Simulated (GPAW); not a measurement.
An input for GPAW 26.7.0 (PbF2 (Fluorocronite)):

```python
import json
import numpy as np
from gpaw.mpi import world
from gpaw import GPAW

calc = GPAW('gs.gpw').fixed_density(kpts={'size': (8, 8, 8), 'gamma': True},
    nbands=80,
    convergence={'bands': 69},
    txt='nscf.txt')
calc.write('full.gpw', mode='all')
res = {}
kpts = calc.get_ibz_k_points()
res['kpts'] = kpts
res['eigenvalues'] = [calc.get_eigenvalues(kpt=k) for k in range(len(kpts))]
res['n_electrons'] = calc.get_number_of_electrons()

if world.rank == 0:
    with open('result.json', 'w') as f:
        json.dump(res, f, default=lambda x: x.tolist())
```

The database entry behind the starting cell differs from later determinations by our own check (0.1 to 0.3 % short, probably kX units), so it need not match the best structure at ambient conditions.

```sh
mpirun -n 4 gpaw python run.py
```

The stored states that it reads are on a 8×8×8 mesh. It takes space group Fm-3m (No. 225, cubic). Conventional cell: a = 5.927 Å, b = 5.927 Å, c = 5.927 Å, α = 90.00°, β = 90.00°, γ = 90.00°. Pb has 8 F at 2.57 Å nearest. Nearest to F lie 4 Pb at 2.57 Å. Farther neighbours and most contacts between anions are not listed.

Q: How long will it take on 4 MPI ranks of Arm Neoverse V2, shared host, and how much memory?

It took 29 s; on shared hardware allow 15 s to 58 s. Peak host memory was 0.79 GiB.

[Paths, hosts, dates, memory and timing lines, banners, echoed tables and standing remarks are left out of the program output.]

[Logs are printed without paths, hosts, clocks, repeated set-up lines and the standing remarks that a program may print on its own settings, such as how far it seeks lower states.]

[Runs of the session that timed out or met a known fault of the program may be left out.]

[Hosts, paths, dates, database ids (printed as entryN), source tags and the programs' standing remarks are cut or masked in the printed files.]
